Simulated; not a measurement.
## Collinear magnetic orders of MnPd

Aim: find out whether MnPd carries moments, and which collinear order costs least.

Calculated with an electronic-structure code; PBEsol; plane-wave spin-polarised DFT, collinear, default PAW files, self-consistent single point.

### Step 1. The structure

It takes space group Pm-3m (No. 221, cubic). The conventional cell has a = 3.110 Å, b = 3.110 Å, c = 3.110 Å, α = 90.00°, β = 90.00°, γ = 90.00°. Nearest to Mn lie 8 Pd at 2.69 Å. Nearest to Pd lie 8 Mn at 2.69 Å. Farther neighbours are not listed.

### Step 2. Order 1, typed as ferro +

The density is converged from the given moments; the state reached depends on that start.

All moments start parallel, the simplest order.

The input, input.yaml:

```yaml
crystal:
  lattice:
    - [3.11012508, 0.0, 0.0]
    - [0.0, 3.11012508, 0.0]
    - [0.0, 0.0, 3.11012508]
  atoms:
    - { symbol: Mn, position: [0.0, 0.0, 0.0], spin: 3.5 }
    - { symbol: Pd, position: [0.5, 0.5, 0.5] }
magnetization:
  spin_polarized: true
kpoints:
  mp_grid: { grid: [12, 12, 12] }
hamiltonian:
  xc: pbesol
scf:
  occupations: { method: fermi_dirac, width: 0.1 }
  lower_state_search: "off"
checkpoint:
  write: ground.run
  compress: false
  write_wavefunctions: false
  write_every: 100000
```

On the command line:

```console
> dft run input.yaml --threads 4 --pin off --max-ram 8192MiB --backend cpu --events-out ev --progress --plain --runs-dir out
```

Numbers of over 12 decimals in the logs are rounded to 6 here.

The log of the run:

```text
Engine: dft, aarch64-unknown-linux-gnu
Pseudopotentials: kind: paw
Pseudopotential: Mn, paw, valence charge 15, recommended cutoff 420 eV (normal), Mn.paw
Pseudopotential: Pd, paw, valence charge 18, recommended cutoff 420 eV (normal), Pd.paw
Functional definition: PBEsol
  exchange = pbesol_x
  correlation = pbesol_c
Crystal: 2 atoms, lattice volume = 30.084 Å³
Basis set: ecut = 420 eV, 619 PW (Γ)
Bands: 23, of which v1, the nominal top of the filled ones, is band 17 counted from 1 (16 counted from 0)
Symmetry: 48 space group operations
Space group: Pm-3m (ITA 221), of the structure as read, at distance tolerance 3.1e-5 Å
Magnetic group: BNS 221.92 (UNI 1594), of the structure as read, at distance tolerance 3.1e-5 Å
k-points: 84 of 1728
Non-local potential: Mn, projectors of the file, l = 0: 3, l = 1: 2, l = 2: 3, l = 3: 1
Non-local potential: Pd, projectors of the file, l = 0: 2, l = 1: 2, l = 2: 2, l = 3: 1
PAW form: soft (Blöchl's): semilocal exchange-correlation on the pseudo side does not see the compensation charge
PAW frozen core: Mn, regenerated for the run's functional, and the local potential with it (the file was generated under x = pbe(κ = 0.804, μ = 0.219515), c = pbe(β = 0.066725))
PAW frozen core: Pd, regenerated for the run's functional, and the local potential with it (the file was generated under x = pbe(κ = 0.804, μ = 0.219515), c = pbe(β = 0.066725))
PAW one-centre angular grid: Mn, 590 points (default); XC on 64 Gauss nodes
PAW one-centre angular grid: Pd, 590 points (default); XC on 64 Gauss nodes
Initial density: superposition of atomic densities (chi_scale 0.1, normalization cell)
Starting moments: Σ|m| = 3.5 μB on 1 of 2 sites
Initial wavefunctions: pseudopotential atomic-orbital guess
Functional: x = pbesol(κ = 0.804, μ = 0.123457), c = pbesol(β = 0.046)
SCF iter   1: F=—  HF=-10782.243527 eV  |F-HF|=—  |Δ(HF+E_count)|=         —  Δρ=3.24e-1 (↑1.87e-1 ↓3.24e-1)  dr2=1.08e2  dr2_m=2.50e0  M=1.988 μB ∫|m|=2.028 μB  β_m=0.30  ethr=3.10e-3  ⟨swp⟩=4.5  Hψ=14528  notcnv=0
preconditioner: auto → none  [metal: Δε(μ)=0.003 eV  Ē_g=8.213 eV  σ=0.100 eV  W_gap=0.01  n_scr=6 (ndim 8)  ℏωp=27.9 eV  f_vac=0.000  D(μ)=4.45/eV (n_scr^D=80)  sad-step TF]
SCF iter   2: F=—  HF=-10777.963336 eV  |F-HF|=—  |Δ(HF+E_count)|=    4.28e0  Δρ=1.69e-1 (↑1.69e-1 ↓1.09e-1)  dr2=2.03e1  dr2_m=2.76e-1  M=3.337 μB ∫|m|=3.363 μB  β_m=0.30  ethr=3.10e-3  ⟨swp⟩=4.0  Hψ=10333  notcnv=0  defer=26
SCF iter   3: F=—  HF=-10775.466271 eV  |F-HF|=—  |Δ(HF+E_count)|=    2.50e0  Δρ=6.45e-2 (↑4.44e-2 ↓6.45e-2)  dr2=1.07e0  dr2_m=5.58e-1  M=4.240 μB ∫|m|=4.258 μB  β_m=0.30  ethr=3.10e-3  ⟨swp⟩=3.4  Hψ=9534  notcnv=0  defer=39
SCF iter   4: F=—  HF=-10775.428036 eV  |F-HF|=—  |Δ(HF+E_count)|=   3.82e-2  Δρ=4.52e-2 (↑3.30e-2 ↓4.52e-2)  dr2=1.90e-1  dr2_m=3.74e-1  M=4.316 μB ∫|m|=4.340 μB  β_m=0.30  ethr=3.10e-3  ⟨swp⟩=2.1  Hψ=5936  notcnv=0  defer=34
SCF iter   5: F=—  HF=-10775.467470 eV  |F-HF|=—  |Δ(HF+E_count)|=   3.94e-2  Δρ=3.09e-2 (↑3.09e-2 ↓2.97e-2)  dr2=1.24e-2  dr2_m=2.49e-1  M=4.360 μB ∫|m|=4.390 μB  β_m=0.30  ethr=5.75e-4  ⟨swp⟩=2.9  Hψ=7180  notcnv=0  defer=30
Mixer restart at iter 5: flushing history
spin-set hold released at iteration 5 (the charge has settled, or the pull on large starting moments outlasts its swing): the magnetisation degrees of freedom join the quasi-Newton model from the next iteration; the mixer history was flushed
SCF iter   6: F=—  HF=-10775.495489 eV  |F-HF|=—  |Δ(HF+E_count)|=   2.80e-2  Δρ=2.54e-2 (↑2.12e-2 ↓2.54e-2)  dr2=2.75e-2  dr2_m=1.46e-1  M=4.391 μB ∫|m|=4.424 μB  β_m=0.65  ethr=3.77e-5  ⟨swp⟩=2.2  Hψ=6263  notcnv=0  defer=29
SCF iter   7: F=—  HF=-10775.704992 eV  |F-HF|=—  |Δ(HF+E_count)|=   2.10e-1  Δρ=3.51e-2 (↑3.32e-2 ↓3.51e-2)  dr2=1.64e0  dr2_m=2.82e-2  M=4.393 μB ∫|m|=4.439 μB  β_m=0.32  ethr=3.77e-5  ⟨swp⟩=2.6  Hψ=8337  notcnv=0  defer=29  recentre
SCF iter   8: F=—  HF=-10775.526359 eV  |F-HF|=—  |Δ(HF+E_count)|=   1.79e-1  Δρ=8.54e-3 (↑6.99e-3 ↓8.54e-3)  dr2=1.03e-3  dr2_m=1.66e-2  M=4.440 μB ∫|m|=4.483 μB  β_m=0.37  ethr=3.77e-5  ⟨swp⟩=2.4  Hψ=8863  notcnv=0  defer=28
SCF iter   9: F=—  HF=-10775.530460 eV  |F-HF|=—  |Δ(HF+E_count)|=   4.10e-3  Δρ=7.31e-4 (↑5.16e-4 ↓7.31e-4)  dr2=7.48e-5  dr2_m=8.29e-5  M=4.460 μB ∫|m|=4.509 μB  β_m=0.68  ethr=3.12e-6  ⟨swp⟩=2.1  Hψ=5850  notcnv=0  defer=27
SCF iter  10: F=—  HF=-10775.530524 eV  |F-HF|=—  |Δ(HF+E_count)|=   6.39e-5  Δρ=2.58e-4 (↑2.58e-4 ↓1.92e-4)  dr2=1.67e-5  dr2_m=9.33e-6  M=4.459 μB ∫|m|=4.509 μB  β_m=0.82  ethr=2.27e-7  ⟨swp⟩=2.2  Hψ=5144  notcnv=0  defer=27
SCF iter  11: F=—  HF=-10775.530535 eV  |F-HF|=—  |Δ(HF+E_count)|=   1.08e-5  Δρ=1.11e-4 (↑1.11e-4 ↓6.66e-5)  dr2=3.95e-6  dr2_m=1.13e-6  M=4.459 μB ∫|m|=4.509 μB  β_m=0.83  ethr=5.05e-8  ⟨swp⟩=2.0  Hψ=5383  notcnv=0  defer=27
SCF iter  12: F=—  HF=-10775.530536 eV  |F-HF|=—  |Δ(HF+E_count)|=   6.62e-7  Δρ=1.77e-5 (↑1.77e-5 ↓9.54e-6)  dr2=1.70e-7  dr2_m=2.17e-8  M=4.459 μB ∫|m|=4.509 μB  β_m=0.78  ethr=1.20e-8  ⟨swp⟩=2.4  Hψ=6466  notcnv=0  defer=27
SCF iter  13: F=-10775.530536 eV  HF=-10775.530536 eV  |F-HF|=9.26e-9  |Δ(HF+E_count)|=   1.12e-8  Δρ=4.19e-6 (↑1.52e-6 ↓4.19e-6)  dr2=1.08e-8  dr2_m=8.44e-10  M=4.459 μB ∫|m|=4.509 μB  ethr=3.03e-10  ⟨swp⟩=2.1  Hψ=7200  notcnv=0
SCF 1 converged in 13 iterations: F = -10775.530536 eV  dr2 = 1.08e-8
  greatest PAW one-centre occupation: 1.002 electrons in one spin orbital (limit 2), on the Mn atom at site 0 (counted from 0), in its partial waves of l = 1
SCF converged after 13 iterations
Magnetization: 4.4588 μB (18.7294 up, 14.2706 down)
Absolute magnetization: 4.5092 μB (∫|ρ↑−ρ↓|, with the PAW one-centre terms)
Spin contamination: 0.0811 ħ² per cell (⟨S²⟩ above its minimum at these occupations)
Per-site moments (μB) at R_I (Å): [(3.927910, 1.111047), (0.370966, 1.111047)]
Free energy (F): -10775.530536 eV
Harris-Foulkes:  -10775.530536 eV  (|F-HF|=9.26e-9)
Internal energy: -10775.497957 eV  (E = F + TS)
E sigma→0 (E₀):  -10775.514247 eV
Entropy (-TS):   -0.032578 eV (-16.289 meV/atom)
Fermi energy:    17.120188 eV
--- Per-component energies (eV) ---
  E_band       = -403.101219
  E_kinetic    = 813.427517
  E_local      = -3724.947987  (includes V_loc(G=0)·N_el)
  E_nonlocal   = 468.470937
  E_hartree    = 1513.364038
  E_xc         = -278.839400
  E_vxc        = -353.960990  (∫ρ·V_xc dr)
  E_paw        = -4958.999386  (= ΣΔE_a)
  E_vpaw       = -632.818030  (= ΣTr[D̂ρ^β])
  E_aug_tail   = 0.000201  (compensation charges beyond the density's cutoff)
  E_ewald      = -4608.446054
  E_core_change = 0.472174  (= ΣΔE_core)
  E_smearing   = -0.032578  (= −TS)
  E_closure    = 0.000000  (closes the sum)
  Σ components = -10775.530536   (vs F -10775.530536, Δ=0.00e0)
```

The job ended after 2.5 s (4 threads of Arm Neoverse V1, shared host; peak memory 0.36 GiB; 8.7 s of CPU time).

Site moment by atom:

```
atom  site moment (μB)
 Mn1              3.93
 Pd2              0.37
```

The run ends ferromagnetic, with moments up to 3.93 μB.

### Step 3. Start 2: antiferro q=(1/2,1/2,1/2) +−

Wavevectors q are in fractions of the reciprocal vectors of the first cell as typed.

Opposed moments come next; the k mesh has the same density, so that energies compare.

The cell is doubled to 4 atoms to hold this order.

input.yaml, the sections that differ from step 2:

```yaml
crystal:
  lattice:
    - [6.22025016, 0.0, 0.0]
    - [3.11012508, 3.11012508, 0.0]
    - [3.11012508, 0.0, 3.11012508]
  atoms:
    - { symbol: Mn, position: [0.0, 0.0, 0.0], spin: 3.5 }
    - { symbol: Mn, position: [0.5, 0.0, 0.0], spin: -3.5 }
    - { symbol: Pd, position: [0.75, 0.5, 0.5] }
    - { symbol: Pd, position: [0.25, 0.5, 0.5] }
kpoints:
  mp_grid: { grid: [6, 12, 12] }
# magnetization, hamiltonian, scf, checkpoint: as in step 2
```

The log of the run:

```text
[...]
Crystal: 4 atoms, lattice volume = 60.168 Å³
Basis set: ecut = 420 eV, 1243 PW (Γ)
Bands: 44, of which v1, the nominal top of the filled ones, is band 33 counted from 1 (32 counted from 0)
[... 1 set-up line left out ...]
[...]
k-points: 44 of 864
[...]
Starting moments: Σ|m| = 7 μB on 2 of 4 sites
Starting magnetic order: antiferromagnet; a translation exchanges its spin sublattices: spin-degenerate at every k-point
[...]
the translation (0.5, 0, 0) carries every atom to within crystal.symmetry.tolerance of an atom of its element with the starting moment reversed, but both spin channels are solved: the dense FFT box has an odd point count along it
SCF iter   1: F=—  HF=-21564.525772 eV  |F-HF|=—  |Δ(HF+E_count)|=         —  Δρ=2.60e-1 (↑2.60e-1 ↓2.60e-1)  dr2=2.13e2  dr2_m=4.25e0  M=0.000 μB ∫|m|=3.894 μB  β_m=0.30  ethr=3.10e-3  ⟨swp⟩=5.5  Hψ=12202  notcnv=0  defer=16
[...]
spin=Collinear: Kerker preconditioning applied to the charge; magnetization (m = ρ↑ − ρ↓) channel mixes plain (no charge-response kernel on spin).
SCF iter   2: F=—  HF=-21556.233319 eV  |F-HF|=—  |Δ(HF+E_count)|=    8.29e0  Δρ=1.41e-1 (↑1.41e-1 ↓1.41e-1)  dr2=3.96e1  dr2_m=5.35e-1  M=-0.000 μB ∫|m|=6.528 μB  β_m=0.30  ethr=3.10e-3  ⟨swp⟩=4.0  Hψ=9920  notcnv=0  defer=94
[...]
SCF iter  12: F=-21551.192669 eV  HF=-21551.192669 eV  |F-HF|=2.53e-8  |Δ(HF+E_count)|=   2.96e-7  Δρ=5.70e-6 (↑5.23e-6 ↓5.70e-6)  dr2=4.89e-8  dr2_m=2.44e-9  M=0.000 μB ∫|m|=8.228 μB  ethr=1.52e-10  ⟨swp⟩=2.0  Hψ=10250  notcnv=0
SCF 1 converged in 12 iterations: F = -21551.192669 eV  dr2 = 4.89e-8
[...]
SCF converged after 12 iterations
Magnetization: 0.0000 μB (33.0000 up, 33.0000 down)
Absolute magnetization: 8.2537 μB (∫|ρ↑−ρ↓|, with the PAW one-centre terms)
[...]
Per-site moments (μB) at R_I (Å): [(3.870566, 1.111047), (-3.870564, 1.111047), (-1.9735722204276476e-7, 1.111047), (-1.9735722193083187e-7, 1.111047)]
Free energy (F): -21551.192669 eV
[...]
Internal energy: -21551.109262 eV  (E = F + TS)
E sigma→0 (E₀):  -21551.150965 eV
Entropy (-TS):   -0.083407 eV (-20.852 meV/atom)
Fermi energy:    17.104675 eV
[...]
```

Run time: 4.4 s. Hardware: 4 threads; peak memory 0.48 GiB.

Site moment by atom:

```
atom  site moment (μB)
 Mn1              3.87
 Mn2             -3.87
 Pd3              0.00
 Pd4              0.00
```

The run ends antiferromagnetic, with moments up to 3.87 μB, 32.9 meV an atom below the first run in free energy.

### Step 4. Start 3: antiferro q=(0,1/2,1/2) +−

A self-consistent run from these starting moments shows which magnetic state they lead to.

The cell is doubled to 4 atoms to hold this order.

This run holds the same structure in another cell (a 6.220 → 3.110 Å, b 4.398 → 6.220 Å, α 60.0 → 45.0°, β 45.0 → 90.0°, γ 45.0 → 90.0°).

input.yaml, the sections that differ from step 3:

```yaml
crystal:
  lattice:
    - [3.11012508, 0.0, 0.0]
    - [0.0, 6.22025016, 0.0]
    - [0.0, 3.11012508, 3.11012508]
  atoms:
    - { symbol: Mn, position: [0.0, 0.0, 0.0], spin: 3.5 }
    - { symbol: Mn, position: [0.0, 0.5, 0.0], spin: -3.5 }
    - { symbol: Pd, position: [0.5, 0.0, 0.5] }
    - { symbol: Pd, position: [0.5, 0.5, 0.5] }
kpoints:
  mp_grid: { grid: [12, 6, 12] }
# magnetization, hamiltonian, scf, checkpoint: as in step 3
```

The log of the run:

```text
[...]
Crystal: 4 atoms, lattice volume = 60.168 Å³
Basis set: ecut = 420 eV, 1195 PW (Γ)
Bands: 44, of which v1, the nominal top of the filled ones, is band 33 counted from 1 (32 counted from 0)
Symmetry: 16 space group operations
[...]
k-points: 112 of 864
[...]
Starting moments: Σ|m| = 7 μB on 2 of 4 sites
[...]
Absolute magnetization: 8.4207 μB (∫|ρ↑−ρ↓|, with the PAW one-centre terms)
[...]
Per-site moments (μB) at R_I (Å): [(3.909060, 1.111047), (-3.909060, 1.111047), (-1.2420749489594088e-7, 1.111047), (-1.242074943772161e-7, 1.111047)]
Free energy (F): -21551.140967 eV
[...]
Internal energy: -21551.076393 eV  (E = F + TS)
E sigma→0 (E₀):  -21551.108680 eV
Entropy (-TS):   -0.064573 eV (-16.143 meV/atom)
Fermi energy:    17.180545 eV
[...]
[key lines of the parts left out:]
SCF converged after 13 iterations
Magnetization: 0.0000 μB (33.0000 up, 33.0000 down)
```

It took 11 s on 4 threads; peak memory 0.65 GiB.

Site moment by atom:

```
atom  site moment (μB)
 Mn1              3.91
 Mn2             -3.91
 Pd3              0.00
 Pd4              0.00
```

The run ends antiferromagnetic, with moments up to 3.91 μB, 20.0 meV an atom below the first run in free energy.

### Step 5. Run 4 (antiferro q=(0,0,1/2) +−)

The cell is doubled to 4 atoms to hold this order.

This run holds the same structure in another cell (b 6.220 → 3.110 Å, c 4.398 → 6.220 Å, α 45.0 → 90.0°).

input.yaml, the sections that differ from step 4:

```yaml
crystal:
  lattice:
    - [3.11012508, 0.0, 0.0]
    - [0.0, 3.11012508, 0.0]
    - [0.0, 0.0, 6.22025016]
  atoms:
    - { symbol: Mn, position: [0.0, 0.0, 0.0], spin: 3.5 }
    - { symbol: Mn, position: [0.0, 0.0, 0.5], spin: -3.5 }
    - { symbol: Pd, position: [0.5, 0.5, 0.25] }
    - { symbol: Pd, position: [0.5, 0.5, 0.75] }
kpoints:
  mp_grid: { grid: [12, 12, 6] }
# magnetization, hamiltonian, scf, checkpoint: as in step 4
```

The log of the run:

```text
[...]
Crystal: 4 atoms, lattice volume = 60.168 Å³
Basis set: ecut = 420 eV, 1205 PW (Γ)
Bands: 44, of which v1, the nominal top of the filled ones, is band 33 counted from 1 (32 counted from 0)
[... 1 set-up line left out ...]
[...]
k-points: 112 of 864
[...]
Starting moments: Σ|m| = 7 μB on 2 of 4 sites
[...]
Absolute magnetization: 8.3333 μB (∫|ρ↑−ρ↓|, with the PAW one-centre terms)
[...]
Per-site moments (μB) at R_I (Å): [(3.876992, 1.111047), (-3.876992, 1.111047), (-4.278678065631133e-7, 1.111047), (-4.2786780639082144e-7, 1.111047)]
Free energy (F): -21551.108954 eV
[...]
Internal energy: -21551.030395 eV  (E = F + TS)
E sigma→0 (E₀):  -21551.069675 eV
Entropy (-TS):   -0.078560 eV (-19.640 meV/atom)
Fermi energy:    17.006084 eV
[...]
[key lines of the parts left out:]
SCF converged after 13 iterations
Magnetization: -0.0000 μB (33.0000 up, 33.0000 down)
```

Run time: 11 s. Hardware: 4 threads; peak memory 0.65 GiB.

The run ends antiferromagnetic, with moments up to 3.88 μB, 12.0 meV an atom below the first run in free energy.

### Step 6. Energies of the orders

Lowest of the starts tried; no proof of the ground state. Ranking, by row:

```
                 typed order        final state  order kept  energy over the lowest (meV an atom)  energy (meV a magnetic atom)  largest moment (μB)  net moment (μB a cell)  atoms
antiferro q=(1/2,1/2,1/2) +-  antiferromagnetic         yes                                     0                             0                3.871                       0      4
  antiferro q=(0,1/2,1/2) +-  antiferromagnetic         yes                                 12.93                         25.85                3.909                       0      4
    antiferro q=(0,0,1/2) +-  antiferromagnetic         yes                                 20.93                         41.86                3.877                       0      4
                     ferro +      ferromagnetic         yes                                  32.9                          65.8                3.928                   4.459      2
```

### Step 7. Against a Heisenberg model

Couplings from a run on the lowest state (constrained moments), for some of the shells:

```
 pair  distance (Å)  mean J (meV)  range within the shell (meV)
Mn–Mn          3.11         -3.81                             0
Mn–Mn          4.40        -0.697                             0
Mn–Mn          5.39         0.428                             0
Mn–Mn          6.22        -0.311                             0
Mn–Mn          6.95        -0.313                             0
Mn–Mn          7.62         0.440                             0
Mn–Mn          8.80         0.666                             0
Mn–Mn          9.33        -0.488                          0.87
```

With E = −Σ J e·e over ordered pairs, summed pair by pair out to 10.77 Å, the orders cost (meV a magnetic atom):

```
                 typed order  self-consistent  from the couplings
antiferro q=(1/2,1/2,1/2) +-              0.0                 0.0
  antiferro q=(0,1/2,1/2) +-             25.9                 5.7
    antiferro q=(0,0,1/2) +-             41.9                54.0
                     ferro +             65.8                71.6
```

### Step 8. Results

| Quantity | Value |
| --- | --- |
| lowest state found | antiferromagnetic (typed antiferro q=(1/2,1/2,1/2) +−) |
| largest site moment in that state | 3.87 μB |
| net moment a cell in that state | 0 μB |
| next state | antiferromagnetic, 25.9 meV a magnetic atom higher |

**Reading.** Of the runs that finished, the antiferromagnetic state from the start «antiferro q=(1/2,1/2,1/2) +−» lies lowest, with moments up to 3.87 μB, 26 meV a magnetic atom below the next, another antiferromagnetic state. The moments on Mn change by no more than 2 % between the orders, so they keep their size. A coupling run on the lowest state with moments reads a negative rotation (-6.5 meV a cell at q = (0.00, 0.00, -0.50) of its cell, a point of a coarse mesh), so another order, collinear or not, may lie lower; for orders in the ranking the self-consistent energies outweigh this reading. The couplings rank the orders as the self-consistent runs do; the largest miss is 20.1 meV, on an order at 25.9 meV. These are free energies at a smearing of 0.1 eV.

Caveats: Only free energies at a smearing of 0.1 eV are compared; with states at the Fermi level the differences shift at zero width. Only the starts of this study were tried, which is no proof of the ground state: further patterns and wavevectors are not in the ranking. The cell is a computed entry of a database, at its computed volume; whether it is the phase that this substance takes at low temperature was not checked, so the results belong to this structure alone. The program's own search for lower states was off in the run that this rests on.

[Logs and program files are shortened in this print: banners, set-up blocks, solver, clock and traceback lines can be left out without a mark of their own.]

[Logs are printed without paths, hosts, clocks, repeated set-up lines and the standing remarks that a program may print on its own settings, such as how far it seeks lower states.]

[Hosts, paths, dates, database ids (printed as entryN), source tags and the programs' standing remarks are cut or masked in the printed files.]

[Where a cell is said to come from a database of computed structures, the database is the Materials Project.]
